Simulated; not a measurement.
# SiO2 (P3_221): relaxation for a chemical potential

A reference phase for chemical potentials: SiO2 (P3_221).

Program: an electronic-structure code. Level of theory: plane-wave PAW DFT, PBEsol; relaxation of a reference phase for chemical potentials; PAW set soft_1. Results are calculated unless marked as measured.

## Step 1: The structure

The structure is trigonal, space group P3_221 (No. 154). Conventional cell: a = 4.917 Å, b = 4.917 Å, c = 5.432 Å, α = 90.00°, β = 90.00°, γ = 120.00°. Nearest to Si lie 4 O at 1.61 to 1.62 Å. Nearest to O lie 2 Si at 1.61 to 1.62 Å. Farther neighbours and most contacts between anions are not listed.

## Step 2: Reference phase

Cell and atoms are relaxed together, until forces and stress fall under their thresholds.

The input, pbesol/input.yaml:

```yaml
crystal:
  lattice:
    - [4.9165578, 0.0, 0.0]
    - [-2.4582789, 4.257864, 0.0]
    - [0.0, 0.0, 5.4316253]
  atoms:
    - { symbol: Si, position: [0.0, 0.46879823, 0.33333333] }
    - { symbol: Si, position: [0.53120177, 0.53120177, 0.0] }
    - { symbol: Si, position: [0.46879823, 0.0, 0.66666667] }
    - { symbol: O, position: [0.14453836, 0.73143979, 0.5478196] }
    - { symbol: O, position: [0.58690143, 0.85546164, 0.88115293] }
    - { symbol: O, position: [0.26856021, 0.41309857, 0.21448627] }
    - { symbol: O, position: [0.41309857, 0.26856021, 0.78551373] }
    - { symbol: O, position: [0.85546164, 0.58690143, 0.11884707] }
    - { symbol: O, position: [0.73143979, 0.14453836, 0.4521804] }
basis:
  ecutwfc: 420
  xc_grid: 2
hamiltonian:
  xc: pbesol
  pseudopotentials: { kind: paw, paw: { folder: soft_1 }, xc_functional: pbe }
kpoints:
  mp_grid: { grid: [6, 6, 5] }
scf:
  occupations: { method: fermi_dirac, width: 0.01 }
  max_iter: 150
output:
  forces: true
  stress: true
relax:
  f_tol: 0.01
  max_steps: 60
  cell: {}
checkpoint:
  write: "../pbesol.run"
  compress: false
  write_wavefunctions: false
  write_every: 100000
```

Command:

```sh
> dft run input.yaml --threads 4 --pin off --max-ram 15073MiB --backend cpu --events-out ev --progress --plain --runs-dir out
```

Numbers of over 12 decimals in the logs are rounded to 6 here.

Log:

```text
[... repeated set-up lines and file paths are left out, and long positions are rounded to six places ...]
Engine: dft, aarch64-unknown-linux-gnu
Pseudopotentials: kind: paw
Pseudopotential: Si, paw, valence charge 4, recommended cutoff 420 eV (normal), soft_1/Si.paw
Pseudopotential: O, paw, valence charge 6, recommended cutoff 420 eV (normal), soft_1/O.paw
Functional definition: PBEsol
  exchange = pbesol_x
  correlation = pbesol_c
Crystal: 9 atoms, lattice volume = 113.706 Å³
Basis set: ecut = 420 eV, 2209 PW (Γ), exchange–correlation on 72×72×80 points (8 copies of the dense FFT grid, shifted against one another)
Bands: 33, of which v1, the nominal top of the filled ones, is band 24 counted from 1 (23 counted from 0)
Symmetry: 6 space group operations
Space group: P3221 (ITA 154), of the structure as read, at distance tolerance 4.8e-5 Å
k-points: 27 of 180 (time reversal used)
Non-local potential: Si, projectors of the file, l = 0: 2, l = 1: 2, l = 2: 1
Non-local potential: O, projectors of the file, l = 0: 2, l = 1: 2, l = 2: 1
PAW form: soft (Blöchl's): semilocal exchange-correlation on the pseudo side does not see the compensation charge
PAW frozen core: Si, regenerated for the run's functional, and the local potential with it (the file was generated under x = pbe(κ = 0.804, μ = 0.219515), c = pbe(β = 0.066725))
PAW frozen core: O, regenerated for the run's functional, and the local potential with it (the file was generated under x = pbe(κ = 0.804, μ = 0.219515), c = pbe(β = 0.066725))
PAW one-centre angular grid: Si, 110 points (default); XC on 64 Gauss nodes
PAW one-centre angular grid: O, 110 points (default); XC on 64 Gauss nodes
Initial density: superposition of atomic densities (chi_scale 0.1, normalization cell, long waves kept (reshape's long-wave potential 0.01 eV rms))
Initial wavefunctions: pseudopotential atomic-orbital guess
Functional: x = pbesol(κ = 0.804, μ = 0.123457), c = pbesol(β = 0.046)
SCF iter   1: F=—  HF=-5244.304164 eV  |F-HF|=—  |Δ(HF+E_count)|=         —  Δρ=1.24e-1  dr2=1.58e1  ethr=3.10e-3  ⟨swp⟩=7.1  Hψ=4683  notcnv=0
preconditioner: auto → Resta (q_TF=auto, 2.363 Å⁻¹)  ε∞=2.8  [insulator: Δε(μ)=7.125 eV  Ē_g=17.985 eV  σ=0.010 eV  W_gap=1.00  n_scr=22 (ndim 8)  ℏωp=24.1 eV  f_vac=0.004  D(μ)=0.00/eV (n_scr^D=0)  ε∞_Penn≈2.8]
SCF iter   2: F=—  HF=-5239.960172 eV  |F-HF|=—  |Δ(HF+E_count)|=    4.34e0  Δρ=4.29e-2  dr2=8.84e-1  ethr=3.10e-3  ⟨swp⟩=3.3  Hψ=2126  notcnv=0  defer=70
SCF iter   3: F=—  HF=-5239.861289 eV  |F-HF|=—  |Δ(HF+E_count)|=   9.89e-2  Δρ=2.07e-2  dr2=2.70e-1  ethr=1.84e-3  ⟨swp⟩=2.0  Hψ=991  notcnv=0  defer=70
SCF iter   4: F=—  HF=-5239.856478 eV  |F-HF|=—  |Δ(HF+E_count)|=   4.81e-3  Δρ=1.60e-3  dr2=2.68e-3  ethr=5.62e-4  ⟨swp⟩=3.0  Hψ=1634  notcnv=0  defer=70
SCF iter   5: F=—  HF=-5239.861118 eV  |F-HF|=—  |Δ(HF+E_count)|=   4.64e-3  Δρ=3.92e-4  dr2=2.08e-4  ethr=5.59e-6  ⟨swp⟩=3.1  Hψ=1697  notcnv=0  defer=70
SCF iter   6: F=—  HF=-5239.861387 eV  |F-HF|=—  |Δ(HF+E_count)|=   2.69e-4  Δρ=9.58e-5  dr2=1.51e-5  ethr=4.34e-7  ⟨swp⟩=2.1  Hψ=1491  notcnv=0  defer=70
SCF iter   7: F=—  HF=-5239.861396 eV  |F-HF|=—  |Δ(HF+E_count)|=   8.50e-6  Δρ=1.58e-5  dr2=2.96e-7  ethr=3.15e-8  ⟨swp⟩=2.0  Hψ=1663  notcnv=0  defer=70
SCF iter   8: F=-5239.861397 eV  HF=-5239.861397 eV  |F-HF|=1.11e-8  |Δ(HF+E_count)|=   7.10e-7  Δρ=3.50e-6  dr2=1.42e-8  ethr=2.08e-10  ⟨swp⟩=5.3  Hψ=3455  notcnv=0
SCF 1 converged in 8 iterations: F = -5239.861397 eV  dr2 = 1.42e-8
  greatest PAW one-centre occupation: 0.859 electrons in one spin orbital (limit 2), on the O atom at site 8 (counted from 0), in its partial waves of l = 0
relax step   1: F+E_penalty+E_count = -5239.86139665 eV  Δ(F+E_penalty+E_count) = +0.000e0 eV  max|allowed force component| = 1.608e-1 eV/Å  Δτ_max = 0.0000 Å  P = +2.776 GPa  Ω = 113.706 Å³  (8 SCF iters, dr2 threshold 1.00e-7 eV, accepted)
[... the SCF cycles and remarks between the steps are left out from here to the last step ...]
relax step   2: F+E_penalty+E_count = -5239.86983608 eV  Δ(F+E_penalty+E_count) = -8.439e-3 eV  max|allowed force component| = 9.896e-2 eV/Å  Δτ_max = 0.0022 Å  P = +1.450 GPa  Ω = 114.514 Å³  energy of the carried Pulay correction = -1.996e-3 eV  (5 SCF iters, dr2 threshold 9.00e-7 eV, accepted)
relax step   3: F+E_penalty+E_count = -5239.87205304 eV  Δ(F+E_penalty+E_count) = -2.217e-3 eV  max|allowed force component| = 2.850e-2 eV/Å  Δτ_max = 0.0033 Å  P = -0.006 GPa  Ω = 115.412 Å³  energy of the carried Pulay correction = -4.201e-3 eV  (5 SCF iters, dr2 threshold 9.00e-7 eV, accepted)
relax step   4: F+E_penalty+E_count = -5239.87217141 eV  Δ(F+E_penalty+E_count) = -1.184e-4 eV  max|allowed force component| = 1.750e-2 eV/Å  Δτ_max = 0.0006 Å  P = -0.040 GPa  Ω = 115.413 Å³  energy of the carried Pulay correction = -4.203e-3 eV  (4 SCF iters, dr2 threshold 5.08e-8 eV, accepted)
relax step   5: F+E_penalty+E_count = -5239.87282767 eV  Δ(F+E_penalty+E_count) = -6.563e-4 eV  max|allowed force component| = 1.340e-3 eV/Å  Δτ_max = 0.0033 Å  P = -0.003 GPa  Ω = 115.214 Å³  energy of the carried Pulay correction = -3.715e-3 eV  (5 SCF iters, dr2 threshold 2.31e-8 eV, accepted)
relax step   6: F+E_penalty+E_count = -5239.87686373 eV  Δ(F+E_penalty+E_count) = -4.036e-3 eV  max|allowed force component| = 1.158e-3 eV/Å  Δτ_max = 0.0000 Å  P = +0.061 GPa  Ω = 115.214 Å³  stress off target by 6.79e-2 GPa  SCF on the basis re-selected at this cell (its energy is not comparable with the rows above)  (5 SCF iters)
relax step   7: F+E_penalty+E_count = -5239.87649676 eV  Δ(F+E_penalty+E_count) = +3.670e-4 eV  max|allowed force component| = 7.166e-4 eV/Å  Δτ_max = 0.0031 Å  P = +0.007 GPa  Ω = 115.381 Å³  energy of the carried Pulay correction = -4.099e-4 eV  (5 SCF iters, dr2 threshold 1.15e-8 eV, accepted)
iter 1 solved again at ethr=2.24e-7 eV; its pass at ethr=3.10e-3 eV (dr2=1.07e-4 eV) is discarded
SCF iter   1: F=—  HF=-5239.876967 eV  |F-HF|=—  |Δ(HF+E_count)|=         —  Δρ=1.08e-5  dr2=2.27e-8  ethr=2.24e-7  ⟨swp⟩=4.3  Hψ=8035  notcnv=0
eigensolver tolerance schedule: the retry pair's looser diagonalisation over-reported the residual by 4727.61 of it (diagonalisation noise at 0.52 of the residual, at the tolerance the schedule requests for it); [...]
SCF iter   2: F=—  HF=-5239.876952 eV  |F-HF|=—  |Δ(HF+E_count)|=   1.49e-5  Δρ=5.42e-6  dr2=7.04e-9  ethr=4.73e-11  ⟨swp⟩=3.2  Hψ=2178  notcnv=0
SCF iter   3: F=—  HF=-5239.876952 eV  |F-HF|=—  |Δ(HF+E_count)|=   1.35e-8  Δρ=7.79e-7  dr2=4.75e-10  ethr=1.47e-11  ⟨swp⟩=3.0  Hψ=1758  notcnv=0
SCF iter   4: F=-5239.876952 eV  HF=-5239.876952 eV  |F-HF|=8.91e-11  |Δ(HF+E_count)|=  5.30e-10  Δρ=2.56e-7  dr2=7.63e-11  ethr=1.00e-12  ⟨swp⟩=5.0  Hψ=3406  notcnv=0
SCF 8 converged in 4 iterations: F = -5239.876952 eV  dr2 = 7.63e-11
relax step   8: F+E_penalty+E_count = -5239.87695192 eV  Δ(F+E_penalty+E_count) = -4.552e-4 eV  max|allowed force component| = 7.271e-4 eV/Å  Δτ_max = 0.0000 Å  P = +0.010 GPa  Ω = 115.381 Å³  stress off target by 1.20e-2 GPa  SCF on the basis re-selected at this cell (its energy is not comparable with the rows above)  (4 SCF iters)
basis re-selected at this cell: Δ(F+E_penalty+E_count) = -4.552e-4 eV, ΔP = +0.003 GPa vs the last step (what re-selecting the basis moved, of the pressure what is left beyond the Pulay correction that the steps carried, after the strain that the cell walked [...]
SCF converged after 4 iterations
Free energy (F): -5239.876952 eV
Harris-Foulkes:  -5239.876952 eV  (|F-HF|=8.91e-11)
Internal energy: -5239.876952 eV  (E = F + TS)
E sigma→0 (E₀):  -5239.876952 eV
Fermi energy:    5.114206 eV
--- Per-component energies (eV) ---
  E_band       = -216.751707
  E_kinetic    = 1161.507430
  E_local      = -2937.075297  (includes V_loc(G=0)·N_el)
  E_nonlocal   = 382.531179
  E_hartree    = 1070.591448
  E_xc         = -594.902135
  E_vxc        = -691.576915  (∫ρ·V_xc dr)
  E_paw        = -2441.937440  (= ΣΔE_a)
  E_vpaw       = -273.326217  (= ΣTr[D̂ρ^β])
  E_aug_tail   = 0.005016  (compensation charges beyond the density's cutoff)
  E_ewald      = -1880.903562
  E_core_change = 0.306410  (= ΣΔE_core)
  E_smearing   = -0.000000  (= −TS)
  E_closure    = 0.000000  (closes the sum)
  Σ components = -5239.876952   (vs F -5239.876952, Δ=0.00e0)
--- Forces (eV/Å), atoms counted from 1 ---
  atom   1  Si     0.00010895    -0.00018871     0.00000000
  atom   2  Si     0.00010895     0.00018871    -0.00000000
  atom   3  Si    -0.00021790    -0.00000000    -0.00000000
  atom   4  O     -0.00018709     0.00025442    -0.00072710
  atom   5  O      0.00031388     0.00003482    -0.00072710
  atom   6  O     -0.00012679    -0.00028924    -0.00072710
  atom   7  O     -0.00018709    -0.00025442     0.00072710
  atom   8  O     -0.00012679     0.00028924     0.00072710
  atom   9  O      0.00031388    -0.00003482     0.00072710
  max |Σ_I F_I| component: 4.34e-17 eV/Å
--- Stress (GPa, compression-positive) ---
        0.012038      -0.000000       0.000000
        0.000000       0.012038       0.000000
        0.000000       0.000000       0.006214
  P = ⅓ Tr σ = 0.0101 GPa (0.101 kbar)
--- Relaxed structure (6 steps of the walk, 6 accepted, 2 SCFs on fresh bases) ---
  F+E_penalty+E_count = -5239.87695192 eV   max|allowed force component| = 7.271e-4 eV/Å   (the final SCF, on the basis selected at the relaxed cell)
  cell:  # Å, volume = 115.3806 Å³
    - [4.948258, -2.3462832323154842e-18, 0]
    - [-2.474129, 4.285317, 0]
    - [0, 0, 5.441237]
  atoms:
    - { symbol: Si, position: [2.7755575615628914e-17, 0.470264, 0.333333] }
    - { symbol: Si, position: [0.529736, 0.529736, 0] }
    - { symbol: Si, position: [0.470264, 0, 0.666667] }
    - { symbol: O, position: [0.145362, 0.732871, 0.547977] }
    - { symbol: O, position: [0.587509, 0.854638, 0.881310] }
    - { symbol: O, position: [0.267129, 0.412491, 0.214643] }
    - { symbol: O, position: [0.412491, 0.267129, 0.785357] }
    - { symbol: O, position: [0.854638, 0.587509, 0.118690] }
    - { symbol: O, position: [0.732871, 0.145362, 0.452023] }
```

Wall time 14 s (4 threads of Arm Neoverse V2, shared host); peak memory 0.4 GiB; 52 s of CPU time.

Relaxation path:

| step | energy less that of the first step (eV) | largest force component (eV/Å) | pressure (GPa) | volume (Å³) |
| --- | --- | --- | --- | --- |
| 1 | 0.0000 | 0.1608 | 2.78 | 113.71 |
| 2 | -0.0084 | 0.0990 | 1.45 | 114.51 |
| 3 | -0.0107 | 0.0285 | -0.01 | 115.41 |
| 4 | -0.0108 | 0.0175 | -0.04 | 115.41 |
| 5 | -0.0114 | 0.0013 | 0.00 | 115.21 |
| 6 | -0.0155 | 0.0012 | 0.06 | 115.21 |
| 7 | -0.0151 | 0.0007 | 0.01 | 115.38 |
| 8* | -0.0156 | 0.0007 | 0.01 | 115.38 |

Relaxation steps marked * repeat the geometry before them on a plane-wave basis chosen anew for their cell, so energy and pressure can jump there. The log counts 2 steps on a newly chosen plane-wave basis, not all of them marked here; energy and pressure can jump at such steps.

The run keeps the 6 symmetry operations that it works with, so distortions that break them were not tested.

```csv
"conventional cell, symmetrised",before,after,change
a (Å),4.917,4.948,+0.6 %
b (Å),4.917,4.948,+0.6 %
c (Å),5.432,5.441,+0.2 %
volume (Å³/atom),12.63,12.82,+1.5 %
```

Final coordinates:

```xyz
9
Lattice="4.9483 0.0000 0.0000 -2.4741 4.2853 0.0000 0.0000 0.0000 5.4412" Properties=species:S:1:pos:R:3 pbc="T T T"
Si   -1.1635    2.0152    1.8137
Si    1.3106    2.2701    0.0000
Si    2.3270    0.0000    3.6275
O    -1.0939    3.1406    2.9817
O     0.7927    3.6624    4.7954
O     0.3013    1.7677    1.1679
O     1.3802    1.1447    4.2733
O     2.7754    2.5177    0.6458
O     3.2668    0.6229    2.4596
```

Numbers from this step:

```
energy per atom on the program's zero : -582.2086 eV
```

The relaxation ends with a largest force component of 7.3e-4 eV/Å and a pressure of 0.01 GPa.

## Step 3: Outcome

| Quantity | Value |
| --- | --- |
| formation energy from Si (diamond) and O (O2 molecule) | -2.850 eV/atom |
| volume per atom, start and end | 12.63 and 12.82 Å³ |
| cell vectors at the end, lengths | 4.948, 4.948, 5.441 Å |

**Reading.** The cell grew by 1.5 % in volume. From the first step to the last the energy fell by 0.016 eV, across changes of basis, and the largest move was 0.007 Å (Si1 and 2 other atoms alike). The energy per atom is on the program's own zero and has a meaning only in differences between runs alike.

[Logs are printed without paths, hosts, clocks, repeated set-up lines and the standing remarks that a program may print on its own settings, such as how far it seeks lower states.]

[Elemental Th, Pa, Ac and Ra were run at their measured lattice, without relaxation.]

[Hosts, paths, dates, database ids (printed as entryN), source tags and the programs' standing remarks are cut or masked in the printed files.]
